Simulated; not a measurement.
# What other settings do to the phonons of MgTl (Pm-3m), part 2 of 2

Which inputs matter for the phonons of MgTl (Pm-3m), and which break the run?

DFT PBEsol, scalar-relativistic, plane waves, PAW.

So far, highest frequency on the path or at a solved wavevector (cm⁻¹): step 3 (phonons on a q mesh) 176.

The database entry behind the starting cell differs from later determinations by our own check (0.1 to 0.3 % short, probably kX units), so it need not match the best structure at ambient conditions.

## 5. Test: first element's mass doubled

The change under test: first element's mass doubled. Force constants stay, and frequencies scale with the masses. Against the base run the input also has a 2×2×2 q mesh.

Contents of input.yaml:

```yaml
crystal:
  lattice:
    - [3.6224807745, 0.0, 0.0]
    - [0.0, 3.6224807745, 0.0]
    - [0.0, 0.0, 3.6224807745]
  atoms:
    - { symbol: Mg, position: [0.0, 0.0, 0.0] }
    - { symbol: Tl, position: [0.5, 0.5, 0.5] }
kpoints:
  mp_grid: { grid: [12, 12, 12] }
hamiltonian:
  xc: pbesol
scf:
  occupations: { method: methfessel_paxton, width: 0.15 }
output:
  eigenvalues: true
phonons:
  method: dfpt
  qmesh: [2, 2, 2]
  temperatures: { t_max: 1000, t_step: 50 }
  qpath:
    path:
      - [[0.0, 0.0, 0.0], [0.0, 0.5, 0.0], [0.5, 0.5, 0.0], [0.0, 0.0, 0.0], [0.5, 0.5, 0.5], [0.0, 0.5, 0.0]]
      - [[0.5, 0.5, 0.5], [0.5, 0.5, 0.0]]
    npoints: 10
  masses: [{ species: Mg, mass: 48.61 }]
```

Started as:

```
> dft run input.yaml --threads 4 --pin off --max-ram 7168MiB --backend cpu --events-out ev --progress --plain --runs-dir out
```

Numbers of over 12 decimals in the logs are rounded to 6 here.

Log:

```text
[...]
Crystal: 2 atoms, lattice volume = 47.536 Å³
Basis set: ecut = 420 eV, 925 PW (Γ), exchange–correlation on 50×50×50 points (8 copies of the dense FFT grid, shifted against one another)
Bands: 16, of which v1, the nominal top of the filled ones, is band 12 counted from 1 (11 counted from 0)
Symmetry: 48 space group operations
k-points: 84 of 1728
[...]
SCF iter   1: F=—  HF=-13207.902030 eV  |F-HF|=—  |Δ(HF+E_count)|=         —  Δρ=3.33e-3  dr2=7.53e-3  ethr=1.77e-3  ⟨swp⟩=5.2  Hψ=6540  notcnv=0
[...]
SCF iter   7: F=-13207.897636 eV  HF=-13207.897636 eV  |F-HF|=3.64e-12  |Δ(HF+E_count)|=  1.47e-10  S|Δr|=    0.00e0  Δρ=1.78e-7  dr2=7.73e-12  ethr=1.00e-12  ⟨swp⟩=6.3  Hψ=6852  notcnv=0
SCF 1 converged in 7 iterations: F = -13207.897636 eV  dr2 = 7.73e-12
[...]
SCF converged after 7 iterations
[...]
Free energy (F): -13207.897636 eV
[...]
Internal energy: -13207.899026 eV  (E = F + TS)
E sigma→0 (E₀):  -13207.897984 eV
Entropy (-TS):   0.001390 eV (0.695 meV/atom)
Fermi energy:    9.303212 eV
[...]
--- Band table (eV; the first three rows and the last of 84) ---
  k-point 0: bands = [... 8 lower, -2.1008, -0.3467, 11.7507, 11.7507, 11.7507, 12.8376, 14.5992, 14.5992]
  k-point 1: bands = [... 8 lower, -2.0999, -0.2648, 10.5913, 11.8441, 11.8441, 13.3447, 14.6351, 15.4369]
  k-point 2: bands = [... 8 lower, -2.0972, -0.0175, 8.9689, 12.1184, 12.1184, 13.6910, 14.7404, 17.2686]
  k-point 83: bands = [... 8 lower, -1.8939, 5.6837, 9.0106, 9.0106, 9.0106, 11.4034, 11.4034, 11.4034]
[...]
ASR residual: 3.143e-5 → 0.000e0 eV/Å²; symmetrization residual: 5.549e-6 eV/Å²
  ASR residual per site (eV/Å²): 2.41e-5 3.14e-5
  Γ frequencies (cm⁻¹): 0.00 0.00 0.00 110.77 110.77 110.77
--- Phonons (arbitrary-q DFPT): 4 irreducible q on the 2×2×2 mesh ---
[...]
interpolated dispersion: 62 rows × 6 modes
[...]
```

The job ended after 97 s (4 threads of Arm Neoverse N1, shared host; peak memory 0.89 GiB; 6 min of CPU time).

This step gave:

- sum-rule residual before enforcement: 3.14e-5 eV/Å²
- highest frequency on the path or at a solved wavevector: 131.7 cm⁻¹
- mean frequency: 77.5 cm⁻¹
- Debye temperature (second moment): 159 K
- logarithmic mean frequency: 67.9 cm⁻¹
- highest optical mode at the zone centre (no LO-TO term): 110.8 cm⁻¹
- lowest optical zone-centre mode: 110.8 cm⁻¹
- lowest mode on the q mesh (acoustic modes at Γ apart): 28.7 cm⁻¹
- zero-point energy per atom: 14.4 meV
- heat capacity at 300 K: 24.60 J/(mol atoms K)
- vibrational entropy at 300 K: 53.11 J/(mol atoms K)
- edges of the widest gap between branches, on path and mesh: 72.7, 91.4 cm⁻¹

Frequencies (cm⁻¹) solved at each irreducible wavevector; negative means imaginary. Frequencies by wavevector, by row:

| q in reciprocal lattice units | star | mode 1 | mode 2 | mode 3 | mode 4 | mode 5 | mode 6 |
| --- | --- | --- | --- | --- | --- | --- | --- |
| 0 0 0 | 1 | 0 | 0 | 0 | 110.8 | 110.8 | 110.8 |
| 0 0 -0.5 | 3 | 45.7 | 45.7 | 72.7 | 91.4 | 91.4 | 121.4 |
| 0 -0.5 -0.5 | 3 | 28.7 | 28.7 | 53 | 98.2 | 131.7 | 131.7 |
| -0.5 -0.5 -0.5 | 1 | 62.1 | 62.1 | 62.1 | 104.3 | 104.3 | 104.3 |

With first element's mass doubled the modes at Γ move by up to 38.2 cm⁻¹.

## 6. Test: cold smearing 0.2 eV

The change under test: cold smearing 0.2 eV. Smearing changes how the states near the Fermi level or the gap screen a displacement. Against the base run the input also has a 2×2×2 q mesh.

Changes to input.yaml since step 5:

```diff
@@ -13,3 +13,3 @@
 scf:
-  occupations: { method: methfessel_paxton, width: 0.15 }
+  occupations: { method: cold, width: 0.2 }
 output:
@@ -25,2 +25 @@
     npoints: 10
-  masses: [{ species: Mg, mass: 48.61 }]
```

Log:

```text
[...]
Crystal: 2 atoms, lattice volume = 47.536 Å³
Basis set: ecut = 420 eV, 925 PW (Γ), exchange–correlation on 50×50×50 points (8 copies of the dense FFT grid, shifted against one another)
Bands: 16, of which v1, the nominal top of the filled ones, is band 12 counted from 1 (11 counted from 0)
Symmetry: 48 space group operations
k-points: 84 of 1728
[...]
SCF iter   1: F=—  HF=-13207.900546 eV  |F-HF|=—  |Δ(HF+E_count)|=         —  Δρ=3.35e-3  dr2=7.70e-3  ethr=1.77e-3  ⟨swp⟩=5.1  Hψ=6437  notcnv=0
[...]
SCF iter   8: F=-13207.896116 eV  HF=-13207.896116 eV  |F-HF|=3.64e-12  |Δ(HF+E_count)|=  9.09e-11  S|Δr|=    0.00e0  Δρ=8.72e-8  dr2=3.56e-12  ethr=1.00e-12  ⟨swp⟩=5.4  Hψ=6606  notcnv=0
SCF 1 converged in 8 iterations: F = -13207.896116 eV  dr2 = 3.56e-12
[...]
SCF converged after 8 iterations
[...]
Free energy (F): -13207.896116 eV
[...]
Internal energy: -13207.898394 eV  (E = F + TS)
E sigma→0 (E₀):  -13207.896876 eV
Entropy (-TS):   0.002278 eV (1.139 meV/atom)
Fermi energy:    9.300126 eV
[...]
--- Band table (eV; the first three rows and the last of 84) ---
  k-point 0: bands = [... 8 lower, -2.1006, -0.3466, 11.7507, 11.7507, 11.7507, 12.8375, 14.5991, 14.5991]
  k-point 1: bands = [... 8 lower, -2.0997, -0.2648, 10.5912, 11.8442, 11.8442, 13.3446, 14.6351, 15.4368]
  k-point 2: bands = [... 8 lower, -2.0970, -0.0174, 8.9689, 12.1184, 12.1184, 13.6909, 14.7404, 17.2686]
  k-point 83: bands = [... 8 lower, -1.8937, 5.6839, 9.0107, 9.0107, 9.0107, 11.4033, 11.4033, 11.4033]
[...]
ASR residual: 7.785e-5 → 0.000e0 eV/Å²; symmetrization residual: 4.343e-6 eV/Å²
  ASR residual per site (eV/Å²): 4.96e-5 7.79e-5
  Γ frequencies (cm⁻¹): 0.00 0.00 0.00 148.94 148.94 148.94
--- Phonons (arbitrary-q DFPT): 4 irreducible q on the 2×2×2 mesh ---
[...]
interpolated dispersion: 62 rows × 6 modes
[...]
```

Run time: 96 s. Hardware: 4 threads; peak memory 0.85 GiB.

This step gave:

```yaml
sum_rule_residual_before_enforcement: 7.79e-5 eV/Å²
highest_frequency_on_the_path_or_at_a_solved_wavevector: 175.1 cm⁻¹
mean_frequency: 98.1 cm⁻¹
debye_temperature_second_moment: 210 K
logarithmic_mean_frequency: 79.9 cm⁻¹
highest_optical_mode_at_the_zone_centre_no_lo_to_term: 148.9 cm⁻¹
lowest_optical_zone_centre_mode: 148.9 cm⁻¹
lowest_mode_on_the_q_mesh_acoustic_modes_at_gamma_apart: 30.39 cm⁻¹
zero_point_energy_per_atom: 18.24 meV
heat_capacity_at_300_k: 24.35 J/(mol atoms K)
vibrational_entropy_at_300_k: 49.18 J/(mol atoms K)
edges_of_the_widest_gap_between_branches_on_path_and_mesh: 72.7, 129.2 cm⁻¹
```

Frequencies (cm⁻¹) solved at each irreducible wavevector; negative means imaginary. Frequencies by wavevector, by row:

```csv
q in reciprocal lattice units,star,mode 1,mode 2,mode 3,mode 4,mode 5,mode 6
0 0 0,1,0,0,0,148.9,148.9,148.9
0 0 -0.5,3,45.2,45.2,72.7,129.2,129.2,171.4
0 -0.5 -0.5,3,30.4,30.4,52.9,138.9,175.1,175.1
-0.5 -0.5 -0.5,1,58.1,58.1,58.1,144,144,144
```

Patterns of degenerate modes are one choice out of their space. The modes at Γ (shares of kinetic energy by element, %):

| mode | frequency (cm⁻¹) | symmetry | Mg % | Tl % |
| --- | --- | --- | --- | --- |
| 1 | 0.0 | acoustic | 11 | 89 |
| 2 | 0.0 | acoustic | 11 | 89 |
| 3 | 0.0 | acoustic | 11 | 89 |
| 4 | 148.9 | T1u | 89 | 11 |
| 5 | 148.9 | T1u | 89 | 11 |
| 6 | 148.9 | T1u | 89 | 11 |

With cold smearing 0.2 eV the modes at Γ move by less than 0.1 cm⁻¹.

For the highest frequency on the path or at a solved wavevector, step 5 gave 132 cm⁻¹; this run, with occupations cold and smearing width 0.2 eV, gives 175 cm⁻¹ (+33 %).

## 7. Test: spin polarisation on

The change under test: spin polarisation on. A non-magnetic cell should fall back to the same result. Against the base run the input also has no q mesh and Gaussian smearing of 0.05 eV.

Contents of input.yaml:

```yaml
crystal:
  lattice:
    - [3.6224807745, 0.0, 0.0]
    - [0.0, 3.6224807745, 0.0]
    - [0.0, 0.0, 3.6224807745]
  atoms:
    - { symbol: Mg, position: [0.0, 0.0, 0.0], spin: 1.0 }
    - { symbol: Tl, position: [0.5, 0.5, 0.5] }
kpoints:
  mp_grid: { grid: [12, 12, 12] }
hamiltonian:
  xc: pbesol
scf:
  occupations: { method: gaussian, width: 0.05 }
output:
  eigenvalues: true
  populations: true
magnetization:
  spin_polarized: true
phonons:
  method: dfpt
```

Log:

```text
[...]
Crystal: 2 atoms, lattice volume = 47.536 Å³
Basis set: ecut = 420 eV, 925 PW (Γ), exchange–correlation on 50×50×50 points (8 copies of the dense FFT grid, shifted against one another)
Bands: 16, of which v1, the nominal top of the filled ones, is band 12 counted from 1 (11 counted from 0)
Symmetry: 48 space group operations
[...]
k-points: 84 of 1728
[...]
Starting moments: Σ|m| = 1 μB on 1 of 2 sites
[...]
SCF 1 converged in 13 iterations: F = -13207.898298 eV  dr2 = 1.20e-11
[...]
k-points: 196 of 1728 (irreducible under 8 space group operations, time reversal used)
[...]
Stability of the state it starts from, as read at its close in the collinear treatment: not read negative (Ritz values of 1 − χ₀K, real part plus size of imaginary part, from 0.73 to 0.88, by its mixing steps under the symmetry group of the SCF that read it); its run was given moments
iter 1 solved again at ethr=2.11e-7 eV; its pass at ethr=3.10e-3 eV (dr2=4.86e-5 eV) is discarded
SCF iter   1: F=—  HF=-13207.898297 eV  |F-HF|=—  |Δ(HF+E_count)|=         —  Δρ=1.85e-7 (↑1.85e-7 ↓1.85e-7)  dr2=7.03e-11  dr2_m=0.00e0  M=0.000 μB ∫|m|=0.000 μB  β_m=0.30  ethr=2.11e-7  ⟨swp⟩=3.0  Hψ=24171  notcnv=0
eigensolver tolerance schedule: the retry pair's looser diagonalisation over-reported the residual by 691618.57 of it (diagonalisation noise at an unbounded share of the residual, at the tolerance the schedule requests for it); recorded, not acted on — ethr = c·dr2/N_el stays at c = 1.0e-1
[...]
SCF iter   2: F=—  HF=-13207.898298 eV  |F-HF|=—  |Δ(HF+E_count)|=   4.85e-7  Δρ=1.02e-7 (↑1.02e-7 ↓1.02e-7)  dr2=1.54e-11  dr2_m=0.00e0  M=0.000 μB ∫|m|=0.000 μB  β_m=0.25  ethr=1.00e-12  ⟨swp⟩=3.1  Hψ=7456  notcnv=0
SCF iter   3: F=-13207.898298 eV  HF=-13207.898298 eV  |F-HF|=1.46e-11  |Δ(HF+E_count)|=  1.46e-11  Δρ=7.01e-8 (↑7.01e-8 ↓7.01e-8)  dr2=6.28e-12  dr2_m=0.00e0  M=0.000 μB ∫|m|=0.000 μB  ethr=1.00e-12  ⟨swp⟩=5.6  Hψ=12397  notcnv=0
SCF 2 converged in 3 iterations: F = -13207.898298 eV  dr2 = 6.28e-12
[...]
SCF converged after 3 iterations
Magnetization: 0.0000 μB (11.5000 up, 11.5000 down)
Absolute magnetization: 0.0000 μB (∫|ρ↑−ρ↓|)
[...]
Per-site moments (μB) at R_I (Å): [(0.0, 1.294079), (0.0, 1.294079)]
Free energy (F): -13207.898298 eV
[...]
Internal energy: -13207.897482 eV  (E = F + TS)
E sigma→0 (E₀):  -13207.897890 eV
Entropy (-TS):   -0.000816 eV (-0.408 meV/atom)
Fermi energy:    9.317839 eV
[...]
--- Band table (eV; the first three rows and the last of 392) ---
  k-point 0 ↑: bands = [... 8 lower, -2.1006, -0.3465, 11.7507, 11.7507, 11.7507, 12.8374, 14.5991, 14.5991]
  k-point 1 ↑: bands = [... 8 lower, -2.0996, -0.2647, 10.5912, 11.8441, 11.8441, 13.3445, 14.6351, 15.4368]
  k-point 2 ↑: bands = [... 8 lower, -2.0970, -0.0174, 8.9688, 12.1184, 12.1184, 13.6908, 14.7403, 17.2685]
  k-point 195 ↓: bands = [... 8 lower, -1.8936, 5.6841, 9.0108, 9.0108, 9.0108, 11.4031, 11.4031, 11.4031]
[...]
ASR residual: 1.960e-4 → 0.000e0 eV/Å²; symmetrization residual: 3.022e-6 eV/Å²
  ASR residual per site (eV/Å²): 1.96e-4 4.84e-5
  Γ frequencies (cm⁻¹): 0.00 0.00 0.00 148.81 148.81 148.81
[...]
--- Löwdin populations: 2 sites ---
  site symbol       q [e]    m [muB]
     0     Mg      8.5579     0.0000
     1     Tl     14.3163     0.0000
  spilling = 0.005468 (of n_electrons = 23.000000)
```

The job ended after 36 s (4 threads; peak memory 0.87 GiB).

Numbers from this step:

* sum-rule residual before enforcement: 1.96e-4 eV/Å²
* highest optical mode at the zone centre (no LO-TO term): 148.8 cm⁻¹
* lowest optical zone-centre mode: 148.8 cm⁻¹

Patterns of degenerate modes are one choice out of their space. The modes at Γ (shares of kinetic energy by element, %):

```
mode  frequency (cm⁻¹)  symmetry  Mg %  Tl %
   1               0.0  acoustic    11    89
   2               0.0  acoustic    11    89
   3               0.0  acoustic    11    89
   4             148.8       T1u    89    11
   5             148.8       T1u    89    11
   6             148.8       T1u    89    11
```

With spin polarisation on the modes at Γ move by up to 0.1 cm⁻¹.

## 8. Outcome

```json
{
  "highest optical mode at the zone centre (no LO-TO term), base": "149 cm⁻¹",
  "lowest optical zone-centre mode, base": "149 cm⁻¹",
  "highest optical mode at the zone centre (no LO-TO term), first element's mass doubled": "111 cm⁻¹",
  "lowest optical zone-centre mode, first element's mass doubled": "111 cm⁻¹",
  "highest optical mode at the zone centre (no LO-TO term), cold smearing 0.2 eV": "149 cm⁻¹",
  "lowest optical zone-centre mode, cold smearing 0.2 eV": "149 cm⁻¹",
  "highest optical mode at the zone centre (no LO-TO term), spin polarisation on": "149 cm⁻¹",
  "lowest optical zone-centre mode, spin polarisation on": "149 cm⁻¹"
}
```

**Reading.** Of the tests that ran, the largest move (38.2 cm⁻¹) comes with first element's mass doubled. With one atom moved the modes at Γ move by up to 1.3 cm⁻¹, and the result is not to be trusted. With first element's mass doubled the modes at Γ move by up to 38.2 cm⁻¹. With cold smearing 0.2 eV the modes at Γ move by less than 0.1 cm⁻¹. With spin polarisation on the modes at Γ move by up to 0.1 cm⁻¹. With no gap, or one that is small against the smearing, the frequencies hang on the k mesh and the smearing, most of all near Kohn anomalies. The base run is without spin polarisation, although the cell has an odd electron count. Spin-orbit coupling is left out, which can matter for the heavy elements here. A phonon run warned that its eigensolver left some bands unconverged in a pass. These are harmonic frequencies at zero temperature: anharmonic shifts, linewidths and thermal expansion are left out.

[Logs are printed without paths, hosts, clocks, repeated set-up lines and the standing remarks that a program may print on its own settings, such as how far it seeks lower states.]

[Hosts, paths, dates, database ids (printed as entryN), source tags and the programs' standing remarks are cut or masked in the printed files.]
